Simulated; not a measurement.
# The substitutional impurity K_Zn in ZnS (F-43m) at charge +1, part 2 of 2

Wanted: the geometry of K_Zn at charge +1 in ZnS (F-43m), and the states that it brings. We take a cell of 54 host atoms with 1 Zn taken out and 1 K put in.

Plane-wave PAW DFT, r2SCAN; relaxation and single points of a defect supercell at fixed charge in a uniform background.

So far: Starting point; Relaxation, r2SCAN.

## 3. Single point on the relaxed structure

Level of this step: plane-wave PAW DFT, r2SCAN; single point of a charged defect supercell on the structure relaxed with r2SCAN; PAW set soft_1.

Defect states can disperse in a cell of this size, so the energy is taken again at a 2×2×2 shifted mesh, on the relaxed structure. This run also reports how far each state near the gap is spread.

The sampling is now a 2×2×2 shifted mesh.

Contents of qp1.point/input.yaml:

```yaml
crystal:
  checkpoint: "../qp1.relax_smeared.run"
  host: checkpoint
total_charge: 1
basis:
  ecutwfc: 500
  xc_grid: 2
hamiltonian:
  xc: r2scan
  pseudopotentials: { kind: paw, paw: { folder: soft_1 } }
kpoints:
  mp_grid: { grid: [2, 2, 2], shift: [0.5, 0.5, 0.5] }
scf:
  occupations: { method: fermi_dirac, width: 0.01 }
  max_iter: 80
output:
  forces: true
  eigenvalues: true
  charged_corrections:
    epsilon: 6.09
    static_epsilon: 9.21
    defect_position: [0.666667, 0.333333, 0.666667]
  eigenstates: { localisation: true }
  populations: true
  band_densities: [{ bands: [v1, v1] }, { bands: [c1, c1] }]
  write_density: true
  write_potential: true
  volumetric_format: npy
  elf: true
checkpoint:
  read: "../qp1.relax_smeared.run"
  write: "../qp1.point.run"
  compress: false
  write_wavefunctions: false
  write_every: 100000
```

Started as:

```bash
$ dft run input.yaml --threads 4 --pin off --max-ram 15073MiB --backend cpu --events-out ev --progress --plain --runs-dir out
```

Numbers of over 12 decimals in the logs are rounded to 6 here.

What it wrote:

```text
[...]
crystal.checkpoint: the structure is that of <dir>, a `relax` run, at its step 16: its result, under r2scan at a charge of 1 e; 54 atoms read, 0 with a starting moment; crystal.structure_sha256 for this input is
[...]
Crystal: 54 atoms, lattice volume = 1057.178 Å³
Basis set: ecut = 500 eV, 26813 PW (Γ), exchange–correlation on 180×180×180 points (8 copies of the dense FFT grid, shifted against one another)
Bands: 295, of which v1, the nominal top of the filled ones, is band 241 counted from 1 (240 counted from 0)
Symmetry: 1 space group operations
[...]
k-points: 4 of 8 (time reversal used)
[...]
Stability of the state it starts from, as read at its close in the unpolarized treatment: not read negative (Ritz values of 1 − χ₀K, real part plus size of imaginary part, from 1.0 to 1.2, by its mixing steps under no symmetry)
[...]
SCF iter   8: F=-112523.297055 eV  HF=-112523.297055 eV  |F-HF|=3.16e-8  |Δ(HF+E_count)|=   4.44e-7  Δρ=2.19e-6  dr2=6.26e-8  dr2_τ=1.35e-9  ethr=2.07e-11  ⟨swp⟩=17.8  Hψ=12234  notcnv=0
SCF 1 converged in 8 iterations: F = -112523.297055 eV  dr2 = 6.26e-8
[...]
SCF converged after 8 iterations
Free energy (F): -112523.297055 eV
[...]
Internal energy: -112523.297055 eV  (E = F + TS)
E sigma→0 (E₀):  -112523.297055 eV
Fermi energy:    6.145278 eV
[...]
--- Forces (eV/Å), atoms counted from 1 ---
  atom   1  Zn     0.02237798    -0.00994209     0.02274698
  atom   2  S     -0.02631389    -0.03634764    -0.02569387
  [... 19 atoms left out ...]
  atom  22  S     -0.01428737    -0.04210637    -0.01366741
  [... 1 atom left out ...]
  atom  24  S      0.02343566    -0.02312129    -0.08110701
  [... 3 atoms left out ...]
  atom  28  S     -0.00188204    -0.03651515    -0.00136936
  atom  29  Zn     0.02729355     0.03171709     0.01914214
  [... 5 atoms left out ...]
  atom  35  Zn     0.01331118     0.03180785     0.01135483
  [... 4 atoms left out ...]
  atom  40  S     -0.07821127    -0.02728229     0.02036512
  [... 4 atoms left out ...]
  atom  45  Zn     0.02169830     0.03373185     0.02935846
  [... 1 atom left out ...]
  atom  47  K     -0.00322047    -0.09080821    -0.00041303
  [... 3 atoms left out ...]
  atom  51  Zn     0.00983034     0.03341990     0.01140223
  [... 1 atom left out ...]
  atom  53  Zn     0.02079806     0.02537412     0.02007642
  [... 1 atom left out ...]
  max |Σ_I F_I| component: 1.05e-3 eV/Å
--- Charged-cell corrections in eV (Makov–Payne, q = +1.000 e, ε = 6.090 of the electrons, 9.210 with the ions) ---
[...]
E_corr1          = +0.335193  (monopole, q²α_M/2εL)
  F Makov-Payne    = n/a  (the rows are of the electrons' constant alone; dft place-levels tells what screens the charge)
[...]
--- Band table (eV) ---
[...]
[... further k-points left out ...]
--- Löwdin populations: 54 sites ---
  site symbol       q [e]
     0     Zn     10.6738
     1      S      6.5973
  [... 19 atoms left out ...]
    21      S      7.1229
  [... 1 atom left out ...]
    23      S      6.8760
  [... 3 atoms left out ...]
    27      S      7.1230
    28     Zn     10.6713
  [... 5 atoms left out ...]
    34     Zn     10.6711
  [... 4 atoms left out ...]
    39      S      6.8763
  [... 4 atoms left out ...]
    44     Zn     10.6713
  [... 1 atom left out ...]
    46      K      8.3301
  [... 3 atoms left out ...]
    50     Zn     10.6710
  [... 1 atom left out ...]
    52     Zn     10.6717
  [... 1 atom left out ...]
  spilling = 0.010340 (of n_electrons = 482.000000)
--- Band densities, each state counted as filled ---
  window                                       electrons  max residual (eV)  cut levels
  bands: [v1, v1]                               2.000000             3.2e-9           0
  bands: [c1, c1]                               2.000000             1.1e-4           0
```

The job ended after 3.3 min (4 threads of Arm Neoverse V1, shared host; peak memory 7.1 GiB; 13 min of CPU time).

The column dr2 measures how far the density is from self-consistency, as an energy; F and HF (Harris–Foulkes) agree once it is small.

Under r2SCAN at a 2×2×2 shifted mesh the largest force component on this structure is 0.09 eV/Å.

States next to the filling edge at the first k-point, on the run's own zero (eigenstates.tsv). The participation number counts the atoms that a state is spread over, of 54; bands count from 0.

```csv
spin,band,energy (eV),occupation,participation,largest share on,share
both,235,5.039,2.00,32.5,S22,0.09
both,236,5.162,2.00,34.1,S28,0.06
both,237,5.191,2.00,33.1,S28,0.08
both,238,5.356,2.00,11.9,S22,0.22
both,239,5.530,2.00,33.1,S10,0.05
both,240,5.613,2.00,25.9,S28,0.12
both,241,6.905,0.00,4.2,S2,0.38
both,242,8.736,0.00,50.0,Zn11,0.03
both,243,9.420,0.00,31.1,Zn9,0.08
both,244,9.492,0.00,37.1,Zn11,0.07
both,245,9.641,0.00,28.9,Zn5,0.07
```

Under r2SCAN at the first k-point of a 2×2×2 shifted mesh, the highest filled state is spread over 26 of 54 atoms, and the lowest empty one, 1.29 eV above it, is spread over 4 of 54 atoms.

Löwdin populations of the atoms near the centre, and their excess over far atoms of the same element, which can also hold differences between inequivalent host sites (the log counts sites from 0):

```csv
atom,distance from the centre (Å),electrons,excess
K47,1.09,8.330,-
S22,2.18,7.123,0.045
S28,2.19,7.123,0.045
S40,3.44,6.876,-0.201
S24,3.45,6.876,-0.202
Zn45,3.65,10.671,0.000
Zn51,3.66,10.671,0.000
Zn29,3.66,10.671,0.000
```

Smooth density of the highest filled band in the ac plane at fractional y = 0.333, through the centre, with atoms of Zn within 0.45 Å of it.

Values in Å⁻³, 13 rows by 16 columns, each cell a mean:
```
0.002 0.001 0.002 0.001 0.002 0.002 0.001 0.004 0.003 0.001 0.001 0.000 0.000 0.001 0.000 0.002
0.000 0.000 0.003 0.004 0.001 0.000 0.000 0.001 0.001 0.000 0.000 0.000 0.001 0.003 0.002 0.000
0.000 0.000 0.001 0.001 0.001 0.000 0.000 0.000 0.000 0.000 0.000 0.000 0.000 0.001 0.002 0.000
0.000 0.000 0.000 0.000 0.001 0.009 0.002 0.001 0.003 0.002 0.000 0.001 0.001 0.000 0.000 0.000
0.010 0.001 0.001 0.005 0.004 0.036 0.011 0.003 0.027 0.029 0.006 0.001 0.000 0.000 0.000 0.001
0.001 0.000 0.002 0.008 0.012 0.003 0.000 0.002 0.021 0.066 0.029 0.003 0.000 0.000 0.001 0.001
0.004 0.001 0.000 0.002 0.004 0.002 0.000 0.001 0.003 0.009 0.012 0.004 0.000 0.000 0.001 0.004
0.003 0.002 0.000 0.000 0.000 0.001 0.000 0.000 0.000 0.001 0.007 0.002 0.000 0.000 0.001 0.002
0.001 0.000 0.000 0.000 0.001 0.010 0.002 0.001 0.004 0.002 0.038 0.012 0.000 0.000 0.000 0.003
0.001 0.000 0.001 0.002 0.001 0.000 0.000 0.001 0.007 0.012 0.003 0.001 0.000 0.002 0.001 0.001
0.000 0.000 0.000 0.001 0.001 0.000 0.000 0.000 0.002 0.005 0.003 0.001 0.000 0.003 0.004 0.001
0.000 0.000 0.000 0.000 0.000 0.000 0.001 0.001 0.000 0.001 0.001 0.000 0.000 0.000 0.001 0.001
0.001 0.000 0.000 0.000 0.001 0.001 0.002 0.005 0.002 0.001 0.010 0.001 0.000 0.000 0.000 0.003
```
Columns run along a (11.4 Å), rows up along c (11.4 Å). Atoms in or near the plane, at fractional coordinates: Zn at (0.98, 0.98), Zn at (0.97, 0.30), Zn at (0.02, 0.64), Zn at (0.30, 0.98), Zn at (0.34, 0.34), Zn at (0.35, 0.66), Zn at (0.64, 0.02), Zn at (0.66, 0.35).

Smooth density of the lowest empty band in the ac plane at fractional y = 0.333, through the centre, with atoms of Zn within 0.45 Å of it.

Values in units of 1e-2 Å⁻³, 13 rows by 16 columns, each cell a mean:
```
0.1 0.0 0.0 0.0 0.1 0.3 0.1 0.3 1.5 1.4 0.5 0.2 0.1 0.2 0.1 0.1
0.0 0.0 0.0 0.0 0.0 0.0 0.0 0.3 1.3 1.6 0.8 0.2 0.1 0.3 0.2 0.1
0.1 0.0 0.0 0.0 0.0 0.0 0.0 0.0 0.2 0.4 0.3 0.1 0.0 0.1 0.2 0.1
0.1 0.0 0.0 0.0 0.0 0.0 0.0 0.0 0.0 0.0 0.1 0.2 0.1 0.1 0.1 0.1
1.4 0.2 0.0 0.0 0.0 0.0 0.0 0.0 0.0 0.0 0.0 0.1 0.2 0.5 0.9 0.5
0.2 0.1 0.0 0.0 0.0 0.0 0.0 0.0 0.0 0.0 0.0 0.0 0.1 0.8 2.0 1.4
0.6 0.5 0.0 0.0 0.0 0.0 0.0 0.0 0.0 0.0 0.0 0.0 0.0 0.3 1.0 0.7
1.6 1.1 0.1 0.1 0.0 0.2 0.0 0.0 0.0 0.0 0.0 0.0 0.0 0.0 0.0 0.1
0.2 0.3 1.9 1.6 0.2 0.9 0.3 0.0 0.0 0.0 0.0 0.0 0.0 0.0 0.0 0.3
0.2 0.5 2.7 2.2 0.5 0.4 0.1 0.0 0.0 0.0 0.0 0.0 0.0 0.0 0.0 0.1
0.0 0.1 0.2 0.6 3.7 2.2 0.2 0.0 0.0 0.0 0.0 0.0 0.0 0.0 0.0 0.0
0.0 0.0 0.0 0.3 1.4 0.8 0.5 0.6 0.1 0.1 0.1 0.0 0.0 0.0 0.0 0.0
0.0 0.0 0.0 0.0 0.2 0.2 1.3 1.5 0.1 0.4 1.4 0.1 0.1 0.1 0.0 0.1
```
Columns run along a (11.4 Å), rows up along c (11.4 Å). Atoms in or near the plane, at fractional coordinates: Zn at (0.98, 0.98), Zn at (0.97, 0.30), Zn at (0.02, 0.64), Zn at (0.30, 0.98), Zn at (0.34, 0.34), Zn at (0.35, 0.66), Zn at (0.64, 0.02), Zn at (0.66, 0.35).

Valence density in the ac plane at fractional y = 0.333, through the centre, with atoms of Zn within 0.45 Å of it. It is the smooth field of the valence electrons, not physical close to the nuclei.

Ten steps, logarithmic in the rise over the least value, from '_' (0 e/Å³) to '@' (31 e/Å³), each cell a mean:
```
%%++::........::--##%%++::..::::........--++==::..........::++@@
++--::..::::::::::--====::..........______..........::::::..::==
..........::::::::........________________________..::::::::....
__________..::::::....______________________________..::::::::..
____________..........____________________....________..::::....
..______________........________________..::--::..______........
--..____________..--++==::______________..--====--..______....::
%%##--..________..==%%@@**::..____________..------..________::++
%%@@**::..........::**%%##==..........______........________..==
==**++::....::::::..::----::....::::::....____________________..
............::::::::..............::::::..__________________....
......______....::::..__________....::::....______________......
::....________........______________........______________....::
::....__________..::::..____________..::::::..____________......
......__________::==##**--..________..==####==..__________..::::
==::..__________..==%%@@##::..____....--##@@%%--..______..::++**
##--..____........::++##**--............--****==..........::++%%
++--..____....::......::::::....::::::::....::......::::::::::==
......____....::::....________....::::::....______..::::::::::..
____________........______________..::::....________..::::::::..
________________..________________..........__________....::::..
________________..________________..::----::..__________........
::____________..::--::..............::**%%##--..________..::----
**::..______..::==##**--....::::......++%%@@++::..______..--**%%
```
Columns run along a (11.4 Å), rows up along c (11.4 Å). Atoms in or near the plane, at fractional coordinates: Zn at (0.98, 0.98), Zn at (0.97, 0.30), Zn at (0.02, 0.64), Zn at (0.30, 0.98), Zn at (0.34, 0.34), Zn at (0.35, 0.66), Zn at (0.64, 0.02), Zn at (0.66, 0.35).

From the caveats of place-levels on the r2SCAN run of this state at a 2×2×2 shifted mesh, each cut to its opening words:

- charge +1: the width of its charge, or of the change of it in a vertical transition, is not read, and a band state would take no correction: the longest wave of the two [...]
- charge +1: its alignment with the host at atomic sites is doubtful: the mean over the far sites moves by -0.1296 eV from their farther parts to their nearer, more than [...]

## 4. What came out

```json
{
  "charge": "+1",
  "total moment": "none, the run has no spin polarisation",
  "energy gained in the first finished relaxation of this state as set up": "5.08 eV, from the randomly displaced start",
  "largest displacement from the ideal sites": "1.17 Å",
  "neighbours of K47": "S 2.94, S 2.94, S 3.09, S 3.09, S 3.20, S 3.21 Å",
  "correction by place-levels, image charge and alignment (r2SCAN)": "0.15 eV",
  "move of K47 off its site": "1.09 Å",
  "highest filled state at the first k-point": "spread over 26 of 54 atoms",
  "lowest empty state at the first k-point": "1.29 eV above it, spread over 4 of 54 atoms"
}
```

What this shows: At charge +1 the cell relaxes by 5.08 eV from its start (a figure that depends in part on that start) in its first finished relaxation; after the last one (r2SCAN) atoms stand up to 1.17 Å from the ideal sites; at the first k-point the highest filled state is spread over 26 of 54 atoms and the lowest empty one lies 1.29 eV above it. place-levels (r2SCAN) holds charge +1 at 0 μB (lowest) and 2 μB (0.22 eV over the lowest), and puts (+1/0) at 0.13 eV above the valence top, with a gap of 2.70 eV. The energy fell by 5.075 eV from the randomly displaced start; against the sites as typed, S40 ends farthest off, by 1.17 Å, once the mean shift is taken out. K47 ends 1.09 Å from where it was put, so the defect's name tells the start alone. Fixed occupations did not converge here, and a width of 0.01 eV did. What this leaves open: r2SCAN makes the gap too small and tends to spread out bound carriers.

[Logs are printed without paths, hosts, clocks, repeated set-up lines and the standing remarks that a program may print on its own settings, such as how far it seeks lower states.]

[Hosts, paths, dates, database ids (printed as entryN), source tags and the programs' standing remarks are cut or masked in the printed files.]

[A defect's name tells the site on which it was built; relaxed atoms can leave that site.]

[For some hosts the program warned that the k-mesh of the response run may be too coarse for force constants and the static dielectric constant; such warnings are not shown here.]
